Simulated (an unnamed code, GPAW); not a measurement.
# Accuracy in the optics of MgNiTe2 (model structure)

How far do the settings move the optical read-outs of MgNiTe2 (model structure)? The cell was made here by substitution or stacking, whether or not such a phase is known. It was built so: 1 of the 2 Ni atoms of the cell replaced by Mg in the P6_3/mmc structure of NiTe. The cell is first relaxed with the unnamed code.

Method: DFT, PBE, plane-wave PAW (GPAW data sets), scalar-relativistic, RPA, optical limit, in GPAW 26.7.0.

This is a report of a sequence of runs, with most program output left out.

**1. The structure**

The structure is trigonal, space group P-3m1 (No. 164). The conventional cell has a = 4.073 Å, b = 4.073 Å, c = 5.510 Å, α = 90.00°, β = 90.00°, γ = 120.00°. Nearest to Te lie 3 Mg at 2.73 Å and 3 Ni at 2.73 Å. Ni has 6 Te at 2.73 Å and 2 Mg at 2.76 Å nearest. Nearest to Mg lie 6 Te at 2.73 Å and 2 Ni at 2.76 Å. 1 of the 2 Ni atoms of the cell replaced by Mg in the P6_3/mmc structure of NiTe. Farther neighbours and most contacts between anions are not listed.

**2. Relaxation**

Spectra hang on bond lengths, so the cell is first brought to its minimum.

This step: DFT, PBE, plane-wave PAW, default files, scalar-relativistic, relaxation (unnamed code).

input.yaml reads:

```yaml
crystal:
  lattice:
    - [4.0725383614, 0.0, 0.0]
    - [-2.0362691807, 3.5269216788, 0.0]
    - [0.0, 0.0, 5.51032863]
  atoms:
    - { symbol: Te, position: [0.6666666667, 0.3333333333, 0.75] }
    - { symbol: Te, position: [0.3333333333, 0.6666666667, 0.25] }
    - { symbol: Ni, position: [0.0, 0.0, 0.0], spin: 1.0 }
    - { symbol: Mg, position: [0.0, 0.0, 0.5] }
magnetization:
  spin_polarized: true
kpoints:
  mp_grid: { grid: [6, 6, 4] }
scf:
  occupations: { method: fermi_dirac, width: 0.05 }
hamiltonian:
  xc: pbe
output:
  forces: true
  stress: true
  write_density: true
  write_potential: true
  elf: true
  volumetric_format: npy
relax:
  f_tol: 0.02
  max_steps: 50
  cell: {}
```

On the command line:

```sh
$ dft run input.yaml --threads 1 --pin off --max-ram 4096MiB --backend cpu --events-out ev --progress --plain --runs-dir out
```

It took 80 s on 1 thread of Intel Xeon 6975P-C (Granite Rapids), shared host; peak memory 0.53 GiB.

Relaxation path:

```tsv
step	energy less that of the first step (eV)	largest force component (eV/Å)	pressure (GPa)	volume (Å³)
1	0.0000	1.5417	10.63	79.15
2	-0.4942	0.3166	2.27	87.36
3	-0.5336	0.2138	-1.56	92.18
4	-0.5547	0.0563	-0.48	90.71
5	-0.5668	0.0535	0.25	89.80
6	-0.5697	0.0043	0.06	89.95
7	-0.5698	0.0006	0.00	90.04
8*	-0.5756	0.0001	0.13	90.04
9	-0.5763	0.0191	-0.02	90.32
10	-0.5764	0.0028	0.00	90.27
11*	-0.5764	0.0028	0.00	90.27
```

Relaxation steps marked * repeat the geometry before them on a plane-wave basis chosen anew for their cell, so energy and pressure can jump there.

Forces are held to the 12 operations that the run works with; a distortion that breaks them can't arise in this run.

```tsv
cell as run	before	after	change
a (Å)	4.073	4.092	+0.5 %
b (Å)	4.073	4.092	+0.5 %
c (Å)	5.510	6.224	+13.0 %
volume (Å³/atom)	19.79	22.57	+14.1 %
```

The atoms that moved most (Å, as changes of fractional coordinates times the final cell):

```tsv
atom	dx	dy	dz	length
Te1	0.000	0.000	0.216	0.216
Te2	0.000	0.000	-0.216	0.216
```

Final coordinates:

```xyz
4
Lattice="4.0923 0.0000 0.0000 -2.0462 3.5441 0.0000 0.0000 0.0000 6.2239" Properties=species:S:1:pos:R:3 pbc="T T T"
Te    2.0462    1.1814    4.8842
Te    0.0000    2.3627    1.3397
Ni    0.0000    0.0000    0.0000
Mg    0.0000    0.0000    3.1120
```

The relaxation ends with a largest force component of 0.0028 eV/Å and a pressure of 0.00 GPa. No moment survives the cycle: this start ends non-magnetic.

**3. Ground state**

The self-consistent density comes first; it also tells whether there is a gap, which decides the occupations and the need for a Drude term.

This step: DFT, PBE, plane-wave PAW (GPAW data sets), scalar-relativistic, ground state (GPAW 26.7.0).

gs.py reads:

```python
from ase import Atoms
from ase.dft.bandgap import bandgap
from gpaw import GPAW, PW, FermiDirac

atoms = Atoms(['Te', 'Te', 'Ni', 'Mg'],
              cell=[[4.092342286398, 0.000000000000, 0.000000000000],
                    [-2.046171143199, 3.544072381002, 0.000000000000],
                    [0.000000000000, 0.000000000000, 6.223930602100]],
              scaled_positions=[[0.666666666667, 0.333333333333, 0.784750408300],
                                [0.333333333333, 0.666666666667, 0.215249591700],
                                [0.000000000000, 0.000000000000, 1.000000000000],
                                [0.000000000000, 0.000000000000, 0.500000000000]],
              pbc=[True, True, True])
atoms.set_initial_magnetic_moments([0.0, 0.0, 1.0, 0.0])
atoms.calc = GPAW(mode=PW(500), xc='PBE', kpts={'size': (6, 6, 4), 'gamma': True},
                  occupations=FermiDirac(0.05), maxiter=150, txt='gs.txt')
print('energy (eV)', atoms.get_potential_energy())
print('Fermi level (eV)', atoms.calc.get_fermi_level())
print('valence electrons', atoms.calc.get_number_of_electrons())
print('gap (eV)', bandgap(atoms.calc, output=None)[0])
print('direct gap (eV)', bandgap(atoms.calc, direct=True, output=None)[0])
print('moments', atoms.get_magnetic_moments().round(3).tolist())
atoms.calc.write('gs.gpw')
```

On the command line:

```sh
$ OMP_NUM_THREADS=1 python gs.py
```

This step gave:

```
energy       : -16.63 eV
Fermi energy : 6.826 eV
electrons    : 38
```

There are states at the Fermi level within the smearing, so the occupations stay smeared and the carriers get a Drude term.

**4. Bands for the response**

The response needs many more empty bands than the density does.

This step: DFT, PBE, plane-wave PAW (GPAW data sets), scalar-relativistic, bands at fixed density (GPAW 26.7.0).

nscf.py reads:

```python
from ase.dft.bandgap import bandgap
from gpaw import GPAW, FermiDirac

calc = GPAW('gs.gpw').fixed_density(kpts={'size': (12, 12, 6), 'gamma': True}, nbands=68, convergence={'bands': 62},
                                    occupations=FermiDirac(0.05), txt='nscf.txt')
print('gap (eV)', bandgap(calc, output=None)[0])
print('direct gap (eV)', bandgap(calc, direct=True, output=None)[0])
print('top band over the Fermi level (eV)', min(calc.get_eigenvalues(kpt=k)[61] for k in range(len(calc.get_ibz_k_points()))) - calc.get_fermi_level())
calc.write('full.gpw', mode='all')
```

On the command line:

```sh
$ OMP_NUM_THREADS=1 python nscf.py
```

**5. Dielectric function, RPA**

Local fields let the induced charge screen the field inside the cell, which as a rule lowers ε, most along directions where the density is uneven.

This step: DFT, PBE, plane-wave PAW (GPAW data sets), scalar-relativistic, RPA, optical limit (GPAW 26.7.0).

df.py reads:

```python
from gpaw.response.df import DielectricFunction

df = DielectricFunction('full.gpw', frequencies={'type': 'nonlinear', 'domega0': 0.03, 'omega2': 8},
                        ecut=80,
                        eta=0.1,
                        nbands=62,
                        rate=0.1,
                        txt='df.txt')
for direction in ['x', 'z']:
    df.get_dielectric_function(xc='RPA', direction=direction, filename=f'df_{direction}.csv')
```

On the command line:

```sh
$ OMP_NUM_THREADS=1 python df.py
```

This step gave:

- centre of weight of the strongest loss peak in the window: 17.00 eV

The Im ε has structure finer than the step of the table below, so its rows give means over 1 eV, whole bins alone (the curve runs from 0.305 to 25.9 eV). Peaks (eV: height): E ∥ z 1.8: 12.5, 5.0: 9.02.

Sum at mesh points, not converged in k. Im ε against photon energy; means over each step:

```tsv
photon energy (eV)	E ∥ x	E ∥ z
1	32.2	23.9
2	9.02	9.53
3	6.73	6.33
4	8.12	6.37
5	7.59	7.74
6	7.04	5.94
7	5.12	4.79
8	3.56	3.35
9	2.32	2.22
10	1.63	1.45
11	1.15	1.00
12	1.03	0.895
13	0.833	0.796
14	0.643	0.649
15	0.472	0.521
16	0.412	0.422
17	0.347	0.384
18	0.290	0.351
19	0.294	0.366
20	0.243	0.368
21	0.226	0.329
22	0.194	0.281
23	0.186	0.252
24	0.182	0.232
25	0.172	0.191
```

**6. Local-field cutoff, 100 eV**

The size of the dielectric matrix is changed.

df.py reads:

```python
from gpaw.response.df import DielectricFunction

df = DielectricFunction('full.gpw', frequencies={'type': 'nonlinear', 'domega0': 0.03, 'omega2': 8},
                        ecut=100,
                        eta=0.1,
                        nbands=62,
                        rate=0.1,
                        txt='df.txt')
for direction in ['z']:
    df.get_dielectric_function(xc='RPA', direction=direction, filename=f'df_{direction}.csv')
```

On the command line:

```sh
$ OMP_NUM_THREADS=1 python df.py
```

Numbers from this step:

| Quantity | Value |
| --- | --- |
| centre of weight of the main loss peak, E along z | 16.46 eV |

The Im ε has structure finer than the step of the table below, so its rows give means over 1 eV, whole bins alone (the curve runs from 0.305 to 25.9 eV). Peaks (eV: height): base run 1.8: 12.5, 5.0: 9.02; local-field cutoff, 100 eV 1.8: 12.5, 5.0: 9.02.

The runs together. The Im ε by photon energy; means over each step:

```tsv
photon energy (eV)	base run	local-field cutoff, 100 eV
1	23.9	23.9
2	9.53	9.53
3	6.33	6.33
4	6.37	6.37
5	7.74	7.74
6	5.94	5.94
7	4.79	4.79
8	3.35	3.35
9	2.22	2.22
10	1.45	1.45
11	1.00	1.00
12	0.895	0.895
13	0.796	0.796
14	0.649	0.649
15	0.521	0.521
16	0.422	0.422
17	0.384	0.384
18	0.351	0.351
19	0.366	0.366
20	0.368	0.368
21	0.329	0.329
22	0.281	0.282
23	0.252	0.252
24	0.232	0.232
25	0.191	0.191
```

**7. Tetrahedron sum**

Another way to do the sum over the zone.

df.py reads:

```python
from gpaw.response.df import DielectricFunction

df = DielectricFunction('full.gpw', frequencies={'type': 'nonlinear', 'domega0': 0.03, 'omega2': 8},
                        ecut=80,
                        eta=0.1,
                        nbands=62,
                        integrationmode='tetrahedron integration',
                        rate=0.1,
                        txt='df.txt')
for direction in ['x']:
    df.get_dielectric_function(xc='RPA', direction=direction, filename=f'df_{direction}.csv')
```

On the command line:

```sh
$ OMP_NUM_THREADS=1 python df.py
```

Numbers from this step:

* centre of weight of the strongest loss peak in the window: 17.33 eV

The tetrahedron sum gives smoother curves; where it departs from the point sum, at least one of the two isn't converged on this mesh.

The Im ε has structure finer than the step of the table below, so its rows give means over 1 eV, whole bins alone (the curve runs from 0.305 to 25.9 eV). Peaks (eV: height): tetrahedron sum 4.4: 9.58.

The runs together. The Im ε by photon energy; means over each step:

```tsv
photon energy (eV)	base run	tetrahedron sum
1	32.2	39.4
2	9.02	9.55
3	6.73	6.53
4	8.12	8.27
5	7.59	7.67
6	7.04	6.95
7	5.12	5.25
8	3.56	3.64
9	2.32	2.39
10	1.63	1.68
11	1.15	1.17
12	1.03	1.06
13	0.833	0.821
14	0.643	0.648
15	0.472	0.484
16	0.412	0.415
17	0.347	0.352
18	0.290	0.297
19	0.294	0.287
20	0.243	0.246
21	0.226	0.224
22	0.194	0.199
23	0.186	0.187
24	0.182	0.181
25	0.172	0.171
```

The centre of weight of the strongest loss peak goes from 17.0 to 17.3 eV.

**8. Broadening, 0.3 eV**

Only the lines' width or shape changes, not the transitions.

Changes to df.py since step 7:

```diff
@@ -4,5 +4,4 @@
                         ecut=80,
-                        eta=0.1,
+                        eta=0.3,
                         nbands=62,
-                        integrationmode='tetrahedron integration',
                         rate=0.1,
```

On the command line:

```sh
$ OMP_NUM_THREADS=1 python df.py
```

Numbers from this step:

```
centre of weight of the strongest loss peak in the window : 17.05 eV
```

The runs together. Table of Im ε by photon energy; read off at these points:

```tsv
photon energy (eV)	base run	broadening, 0.3 eV
0.5	87.5	51.6
1.0	20.9	23.3
2.0	9.13	9.21
3.0	6.53	6.79
4.0	7.58	7.66
5.0	7.06	7.13
6.0	6.52	6.54
7.0	5.27	5.03
8.0	3.70	3.58
9.0	2.40	2.40
10.0	1.65	1.71
11.0	1.13	1.22
12.0	1.08	1.07
13.0	0.817	0.857
14.0	0.669	0.678
15.0	0.484	0.510
16.0	0.403	0.434
17.0	0.344	0.366
18.0	0.272	0.307
19.0	0.288	0.300
20.0	0.243	0.256
21.0	0.231	0.236
22.0	0.196	0.205
23.0	0.187	0.194
24.0	0.179	0.186
25.0	0.180	0.178
```

The centre of weight of the strongest loss peak goes from 17.0 to 17.1 eV.

**9. Result**

Missteps, static runs and runs along another axis are left out of this table.

The series side by side:

```tsv
no.	run	centre of weight of the strongest loss peak in the window (eV)
1	dielectric function, RPA	17.00
2	tetrahedron sum	17.33
3	broadening, 0.3 eV	17.05
```

**10. Outcome**

| Property | Result |
| --- | --- |
| centre of weight of the strongest loss peak in the window, first axis | 17.0 eV |

**Reading.** The centre of weight of the loss peak moves most in “tetrahedron sum” (+2 %). It changes by under 1 % in “broadening, 0.3 eV”. The carriers' damping of 0.1 eV is typed, not computed; it shapes the response at the lowest energies. Spin-orbit coupling is left out although heavy atoms are present. The magnetic state comes from one start and need not be the lowest. The curves end at 26 eV, about where the summed bands run out. The cell grew by 14 % in the relaxation, which can come from the guessed start or, where layers or molecules are weakly bound, from the missing dispersion term; a larger cell lowers ε. In this version of GPAW the matrix elements of the optical limit are incomplete, which can lower ε − 1 by up to a tenth where first-row anions or d states rule, and shift it by more in d metals. GPAW's carrier term has the form −ωp²/(ω + i·rate)², which damps like twice the rate and fails at low energy, so the curves leave the lowest energies out. In the base run the sum runs over mesh points 0.17 Å⁻¹ apart with no interpolation, so peaks are partly noise of the mesh, and the Drude plasma energy, a sum over the Fermi surface, isn't converged.

[Machine, clock and banner lines and Python warnings are left out of the logs.]

[Logs are printed without paths, hosts, clocks, repeated set-up lines and the standing remarks that a program may print on its own settings, such as how far it seeks lower states.]

[Hosts, paths, dates, database ids (printed as entryN), source tags and the programs' standing remarks are cut or masked in the printed files.]
